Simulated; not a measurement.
# Cost against accuracy in the optics of MoSeS (model structure), part 2 of 2

How far do the settings move the optical read-outs of MoSeS (model structure)? The cell was made here by substitution or stacking, whether or not such a phase is known.

DFT, PBE, plane-wave PAW, default files, scalar-relativistic, independent-particle optical response without local fields.

So far. Step 4 (Functional PBEsol): The static polarisability goes from 7.96 to 8.01 Å, the least direct gap stays at 1.57 eV, the onset stays at 1.57 eV and the strongest peak hardly moves (2.913 to 2.918 eV), at about the same cost. Step 5 (Functional r2SCAN): The static polarisability goes from 7.96 to 7.31 Å, the least direct gap goes from 1.57 to 1.66 eV, the onset goes from 1.57 to 1.66 eV and the strongest peak goes from 2.91 to 3.09 eV, at 2.0 times the base run's time.

## 6. Another setting tried

In this try the input is made faulty on purpose, to show what that does.

This step: DFT, PBE, plane-wave PAW, default files, scalar-relativistic, independent-particle optical response without local fields.

input.yaml reads:

```yaml
crystal:
  lattice:
    - [3.2505637902, 0.0, 0.0]
    - [-1.6252818951, 2.8150708189, 0.0]
    - [0.0, 0.0, 30.1271724593]
  atoms:
    - { symbol: Mo, position: [0.0, 0.0, 0.3161618416] }
    - { symbol: Se, position: [0.3333333333, 0.6666666667, 0.3727228367] }
    - { symbol: S, position: [0.3333333333, 0.6666666667, 0.2654451756] }
  periodic: [true, true, false]
kpoints:
  mp_grid: { grid: [9, 9, 1] }
scf:
  occupations: { method: fixed }
  max_iter: 60
hamiltonian:
  xc: pbe
  pseudopotentials: { kind: paw }
output:
  optics:
    e_range: [0, 15]
    de: 0.5
    sigma: 0.05
    nscf_kmesh: { grid: [18, 18, 1] }
    bands: { spectra_wanted_up_to: 15 }
```

Command:

```bash
$ dft run input.yaml --threads 4 --pin off --max-ram 8192MiB --backend cpu --events-out ev --progress --plain --runs-dir out
```

Numbers of over 12 decimals in the logs are rounded to 6 here.

Output:

```text
[...]
Crystal: 3 atoms, lattice volume = 275.681 Å³
Basis set: ecut = 420 eV, 5489 PW (Γ)
Bands: 22, of which v1, the nominal top of the filled ones, is band 18 counted from 1 (17 counted from 0)
Symmetry: 6 space group operations
[...]
k-points: 12 of 81 (time reversal used)
[...]
SCF iter   1: F=—  HF=-11329.496805 eV  |F-HF|=—  |Δ(HF+E_count)|=         —  Δρ=2.91e-3  dr2=1.42e-1  ethr=1.77e-3  ⟨swp⟩=7.5  Hψ=1461  notcnv=0  defer=23
[...]
SCF iter  12: F=-11329.494341 eV  HF=-11329.494341 eV  |F-HF|=9.82e-11  |Δ(HF+E_count)|=  2.18e-11  Δρ=3.40e-8  dr2=5.53e-12  ethr=1.00e-12  ⟨swp⟩=9.8  Hψ=1657  notcnv=0
SCF 1 converged in 12 iterations: F = -11329.494341 eV  dr2 = 5.53e-12
[...]
NSCF: frozen V_eff on 37 k-points
[...]
output.optics: what the bands over the 67 summed would add to eps1, eps2 and the energy-loss function is held between a lower and an upper bound (7 Lanczos steps). eps1, eps2 and their loss function (loss_summed_bands) are given on every row as the summed bands alone make them. Along an axis, on a row where the two bounds hold the loss function to about 1 % of the greater of itself and 0.5 % of |1/eps|, its cell (loss_completed) is given, with the completed eps1 and eps2 that it is formed of (a cell that is left empty reads nan in the table and null in the record). The two bounds hold it so along every axis on all 31 rows up to 15.000 eV. [rest of the remark cut]
SCF converged after 12 iterations
Free energy (F): -11329.494341 eV
[...]
Internal energy: -11329.494341 eV  (E = F + TS)
E sigma→0 (E₀):  -11329.494341 eV
Fermi energy:    -5.644880 eV
[...]
--- Band table (eV; the first three rows and the last of 12) ---
  k-point 0: bands = [... 14 lower, -7.5339, -6.8411, -6.8411, -5.6449, -2.8415, -2.8415, -2.5189, -2.5189]
  k-point 1: bands = [... 14 lower, -7.9106, -7.0580, -6.7227, -5.7233, -3.1784, -3.0231, -2.7974, -2.5212]
  k-point 2: bands = [... 14 lower, -7.9410, -7.1726, -6.9419, -6.1455, -3.6989, -3.2198, -2.9509, -2.0363]
  k-point 11: bands = [... 14 lower, -9.0931, -8.5178, -7.7347, -5.6557, -4.0873, -2.8067, -2.3445, -1.0546]
```

The job ended after 26 s (4 threads of Intel Xeon 6975P-C (Granite Rapids), shared host; peak memory 1.6 GiB; 1.7 min of CPU time).

In the SCF lines HF is the Harris–Foulkes energy and dr2 the Hartree energy of the density residual, in eV; the loop may stop once dr2 is under the threshold and the program's other checks hold. Hψ counts applications of the Hamiltonian.

The run finished. A setting was moved off its sound value on purpose, so it serves as a test and not as the result.

The fault put into the input: rows far coarser than the lines (output.optics.de = 0.5).

The cure is to go back to the base run's input.

The static polarisability stays at 7.96 Å, the least direct gap stays at 1.57 eV, the onset stays at 1.57 eV and the strongest peak goes from 2.91 to 2.89 eV, at about the same cost.

The absorbance of the free sheet has structure finer than the step of the table below, so its rows give means over 0.5 eV, whole bins alone (the curve runs from 0 to 15 eV). Peaks (eV: height): sound run 2.50: 21.1, 2.90: 30.0, 3.50: 19.5, 4.00: 19.7, 4.85: 18.1, 6.10: 17.4, 10.00: 17.4; this run 3.00: 22.1, 5.50: 16.5, 10.00: 17.4.

The runs together. The absorbance of the free sheet by photon energy; means over each step:

```
photon energy (eV)  sound run (%)  this run (%)
               0.5              0             0
               1.0              0        0.0158
               1.5           1.73         0.727
               2.0           5.33          6.45
               2.5           16.3          19.2
               3.0           19.1          21.7
               3.5           16.7          19.8
               4.0           17.0          18.8
               4.5           13.7          13.8
               5.0           15.1          15.3
               5.5           13.7          16.1
               6.0           14.9          13.8
               6.5           10.2          10.4
               7.0           7.26          8.97
               7.5           6.14          6.39
               8.0           4.78          5.68
               8.5           7.67          7.48
               9.0           8.56          8.68
               9.5           10.6          11.2
              10.0           15.6          16.2
              10.5           15.4          15.2
              11.0           14.2          14.4
              11.5           12.4          11.9
              12.0           10.5          10.7
              12.5           10.7          10.9
              13.0           10.4          10.5
              13.5           8.29          8.34
              14.0           8.57          7.84
              14.5           7.46          8.01
```

## 7. Coarser mesh, 6×6×1

The spectrum is a sum over the zone, so the mesh is the first thing to converge.

Changes to input.yaml since step 6:

```diff
@@ -14,3 +14,2 @@
   occupations: { method: fixed }
-  max_iter: 60
 hamiltonian:
@@ -21,5 +20,5 @@
     e_range: [0, 15]
-    de: 0.5
+    de: 0.05
     sigma: 0.05
-    nscf_kmesh: { grid: [18, 18, 1] }
+    nscf_kmesh: { grid: [6, 6, 1] }
     bands: { spectra_wanted_up_to: 15 }
```

Output:

```text
[...]
Crystal: 3 atoms, lattice volume = 275.681 Å³
Basis set: ecut = 420 eV, 5489 PW (Γ)
Bands: 22, of which v1, the nominal top of the filled ones, is band 18 counted from 1 (17 counted from 0)
[...]
k-points: 12 of 81 (time reversal used)
[...]
SCF 1 converged in 12 iterations: F = -11329.494341 eV  dr2 = 5.53e-12
[...]
SCF converged after 12 iterations
Free energy (F): -11329.494341 eV
[...]
Fermi energy:    -5.644880 eV
[...]
(head of the table of spectra)
# eps_inf(xx yy zz) = 4.322339 4.322339 2.655085
# eps_inf_bands = all
# eps_inf_summed_bands(xx yy zz) = 4.308337 4.308337 2.642307
# eps_inf_completed(xx yy zz) = 4.322339 4.322339 2.655085
# k_sum = mesh_cells
# eps2_relative_error = 0.0031
# eps_inf_relative_error = 0.0039
# f_sum_n_eff(xx yy zz) = 20.979041 20.979041 21.178225 of n_electrons = 36.000000
# f_sum_n_eff_momentum_only(xx yy zz) = 20.691898 20.691898 20.825107
# n_bands = 67
# n_bands_set_by = photon_energy
# valid_up_to_ev = 21.528445
# evaluated_top_ev = 86.300000
# all_electron_strengths = true
# band_completion = completed
# lanczos_steps = 7
# wanted_up_to_ev = 15.000000
# change_inside_cells = 0.0008 (estimated)
```

Run time: 8.1 s. Hardware: 4 threads; peak memory 1.1 GiB; 29 s of CPU time.

Numbers from this step:

```
static polarisability along x                         : 7.965 Å
onset (0.5 % absorbance, or the direct gap if higher) : 1.568 eV
strongest absorbance peak                             : 2.913 eV
peak absorbance                                       : 30.19 %
least direct gap on the mesh                          : 1.568 eV
bands summed                                          : 67
spectra valid up to                                   : 21.53 eV
program's estimate of the k-sum error in Im epsilon   : 0.31 %
electrons in the f-sum                                : 20.98
```

The absorbance of the free sheet has structure finer than the step of the table below, so its rows give means over 0.5 eV, whole bins alone (the curve runs from 0 to 15 eV). Peaks (eV: height): base run 2.50: 21.1, 2.90: 30.0, 3.50: 19.5, 4.00: 19.7, 4.85: 18.1, 6.10: 17.4, 10.00: 17.4; coarser mesh, 6×6×1 2.50: 21.1, 2.90: 29.9, 3.50: 19.5, 4.00: 19.6, 4.85: 18.1, 6.10: 17.4, 10.25: 17.3.

The runs together. The absorbance of the free sheet by photon energy; means over each step:

```
photon energy (eV)  base run (%)  coarser mesh, 6×6×1 (%)
               1.0             0                        0
               1.5          1.73                     1.73
               2.0          5.33                     5.33
               2.5          16.3                     16.3
               3.0          19.1                     19.2
               3.5          16.7                     16.7
               4.0          17.0                     17.0
               4.5          13.7                     13.7
               5.0          15.1                     15.1
               5.5          13.7                     13.7
               6.0          14.9                     14.9
               6.5          10.2                     10.2
               7.0          7.26                     7.26
               7.5          6.14                     6.14
               8.0          4.78                     4.79
               8.5          7.67                     7.66
               9.0          8.56                     8.56
               9.5          10.6                     10.5
              10.0          15.6                     15.6
              10.5          15.4                     15.4
              11.0          14.2                     14.2
              11.5          12.4                     12.4
              12.0          10.5                     10.5
              12.5          10.7                     10.7
              13.0          10.4                     10.4
              13.5          8.29                     8.30
              14.0          8.57                     8.56
              14.5          7.46                     7.46
```

The static polarisability hardly moves (7.964 to 7.965 Å), the least direct gap stays at 1.57 eV, the onset stays at 1.57 eV and the strongest peak stays at 2.91 eV, in 31 % of the base run's time.

## 8. Uniaxial strain, x -2.0 %

Deforming the cell changes overlaps and with them gaps and oscillator strengths.

Changes to input.yaml since step 7:

```diff
@@ -2,4 +2,4 @@
   lattice:
-    - [3.2505637902, 0.0, 0.0]
-    - [-1.6252818951, 2.8150708189, 0.0]
+    - [3.1855525144, 0.0, 0.0]
+    - [-1.5927762572, 2.8150708189, 0.0]
     - [0.0, 0.0, 30.1271724593]
@@ -11,3 +11,3 @@
 kpoints:
-  mp_grid: { grid: [9, 9, 1] }
+  mp_grid: { grid: [10, 10, 1] }
 scf:
@@ -22,3 +22,3 @@
     sigma: 0.05
-    nscf_kmesh: { grid: [6, 6, 1] }
+    nscf_kmesh: { grid: [18, 18, 1] }
     bands: { spectra_wanted_up_to: 15 }
```

Output:

```text
[...]
Crystal: 3 atoms, lattice volume = 270.167 Å³
Basis set: ecut = 420 eV, 5373 PW (Γ)
Bands: 22, of which v1, the nominal top of the filled ones, is band 18 counted from 1 (17 counted from 0)
[...]
k-points: 31 of 100 (time reversal used)
[...]
SCF 1 converged in 12 iterations: F = -11329.476789 eV  dr2 = 4.86e-12
[...]
SCF converged after 12 iterations
Free energy (F): -11329.476789 eV
[...]
Fermi energy:    -5.690507 eV
[...]
(head of the table of spectra)
# eps_inf(xx yy zz) = 4.243137 4.299516 2.670841
# eps_inf_bands = all
# eps_inf_summed_bands(xx yy zz) = 4.229162 4.285426 2.658004
# eps_inf_completed(xx yy zz) = 4.243137 4.299516 2.670841
# k_sum = mesh_cells
# eps2_relative_error = 0.0013
# eps_inf_relative_error = 0.0038
# f_sum_n_eff(xx yy zz) = 20.989435 20.977265 21.191175 of n_electrons = 36.000000
# f_sum_n_eff_momentum_only(xx yy zz) = 20.715075 20.700412 20.838451
# n_bands = 66
# n_bands_set_by = photon_energy
# valid_up_to_ev = 21.293465
# evaluated_top_ev = 86.100000
# all_electron_strengths = true
# band_completion = completed
# lanczos_steps = 7
# wanted_up_to_ev = 15.000000
# change_inside_cells = 0.0003 (estimated)
```

Wall time 53 s (4 threads); peak memory 2.4 GiB.

This step gave:

```
static polarisability along x                         : 7.775 Å
onset (0.5 % absorbance, or the direct gap if higher) : 1.660 eV
strongest absorbance peak                             : 3.099 eV
peak absorbance                                       : 26.38 %
least direct gap on the mesh                          : 1.660 eV
bands summed                                          : 66
spectra valid up to                                   : 21.29 eV
program's estimate of the k-sum error in Im epsilon   : 0.13 %
electrons in the f-sum                                : 20.99
```

The atoms keep their fractional positions in the strained cell; they aren't relaxed.

The static polarisability goes from 7.96 to 7.78 Å, the least direct gap goes from 1.57 to 1.66 eV, the onset goes from 1.57 to 1.66 eV and the strongest peak goes from 2.91 to 3.10 eV, at 2.0 times the base run's time.

## 9. Cost and result

Missteps, static runs and runs along another axis are left out of this table.

Times are for 4 threads of Intel Xeon 6975P-C (Granite Rapids), shared host. The series side by side:

```
no.                        run  static polarisability along x (Å)  strongest absorbance peak (eV)  onset (0.5 % absorbance, or the direct gap if higher) (eV)   time  memory (GiB)
  1                   spectrum                              7.964                           2.913                                                       1.568   26 s           1.5
  2          functional PBEsol                              8.014                           2.918                                                       1.571   26 s           1.5
  3          functional r2SCAN                              7.307                           3.089                                                       1.664   52 s           1.9
  4        coarser mesh, 6×6×1                              7.965                           2.913                                                       1.568  8.1 s           1.1
  5  uniaxial strain, x -2.0 %                              7.775                           3.099                                                       1.660   53 s           2.4
```

## 10. Outcome

```yaml
static_polarisability_along_x: 7.96 Å
onset_0p5_absorbance_or_the_direct_gap_if_higher: 1.57 eV
strongest_absorbance_peak: 2.91 eV
peak_absorbance: 30.2 %
```

The static polarisability, missteps apart, moves most in “functional r2SCAN” (-8 %) and “uniaxial strain, x -2.0 %” (-2 %). It changes by under 1 % in “functional PBEsol” and “coarser mesh, 6×6×1”. Lines 0.05 eV wide carry a tail of absorption under the direct gap, past the threshold already at 1.51 eV. Across the runs of step 9 the static polarisability along x runs from 7.31 Å (functional r2SCAN) to 8.01 Å (functional PBEsol), while the wall time spans a factor of 6.5. Excitons and phonon-assisted transitions are missing, and so are local fields; PBE gaps are as a rule too small, which pulls the onset down and the polarisability up. In the base run ε includes the program's bounded estimate of what the bands above those summed add. In the base run the cell is 30.1 Å high, and the in-plane polarisability is (ε − 1) times that height over 4π; a run in another cell uses its own height.

[Logs are printed without paths, hosts, clocks, repeated set-up lines and the standing remarks that a program may print on its own settings, such as how far it seeks lower states.]

[Hosts, paths, dates, database ids (printed as entryN), source tags and the programs' standing remarks are cut or masked in the printed files.]
